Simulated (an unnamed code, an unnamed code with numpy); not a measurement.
Records of electronic-structure calculations.

```cif
data_bn
_symmetry_space_group_name_H-M 'F-43m'
_symmetry_Int_Tables_number 216
_cell_length_a 3.6260
_cell_length_b 3.6260
_cell_length_c 3.6260
_cell_angle_alpha 90.000
_cell_angle_beta 90.000
_cell_angle_gamma 90.000
_cell_volume 47.67
loop_
_atom_site_label
_atom_site_type_symbol
_atom_site_symmetry_multiplicity
_atom_site_Wyckoff_symbol
_atom_site_fract_x
_atom_site_fract_y
_atom_site_fract_z
_atom_site_occupancy
B1 B 4 a 0.00000 0.00000 0.00000 1
N1 N 4 d 0.25000 0.25000 0.75000 1
_calc_subject 'BN: band edges, effective masses and transport'
_calc_method 'DFT LDA, scalar-relativistic, plane waves, norm-conserving pseudopotentials'
_calc_program 'unnamed code and the unnamed code with numpy post-processing'
_calc_settings_of_one_run 'cutoff 1142.88 eV, 12×12×12 k-mesh, Gaussian occupations, smearing width 0.01 eV'
_calc_cost '4 runs, 3.3 s in all on 8 threads of Arm Neoverse V2, shared host (the runs of this entry)'
_calc_notes 'Semilocal functionals usually give gaps that are too small, and light masses that are too light along with them. The cell is held at the given size, where this functional leaves a pressure of -13.8 GPa; gaps, masses and elastic constants belong to that cell. Without spin–orbit coupling the valence top is threefold; the coupling would split off one band and change the heavy-hole masses.'
_calc_gap '4.407 eV, indirect'
_calc_valence_band_maximum 'Γ'
_calc_conduction_band_minimum 'X'
_calc_electron_masses_m '0.301, 0.301, 0.913'
_calc_electron_valleys '3'
_calc_hole_masses_along_100_from_the_top_branch_down_m '0.527, 0.527, 0.521'
_calc_hole_masses_along_111_from_the_top_branch_down_m '1.25, 1.25, 0.243'
_calc_seebeck_coefficient_at_300_k_n_type_1e19_cm_minus3_x_y_z '-289, -289, -289 µV/K'
_calc_seebeck_coefficient_at_300_k_p_type_1e19_cm_minus3_x_y_z '408, 408, 408 µV/K'
```

[Launcher and loader lines and one remark on files are left out of these logs.]

[Logs are printed without paths, hosts, clocks, repeated set-up lines and the standing remarks that a program may print on its own settings, such as how far it seeks lower states.]

[Hosts, paths, dates, database ids (printed as entryN), source tags and the programs' standing remarks are cut or masked in the printed files.]
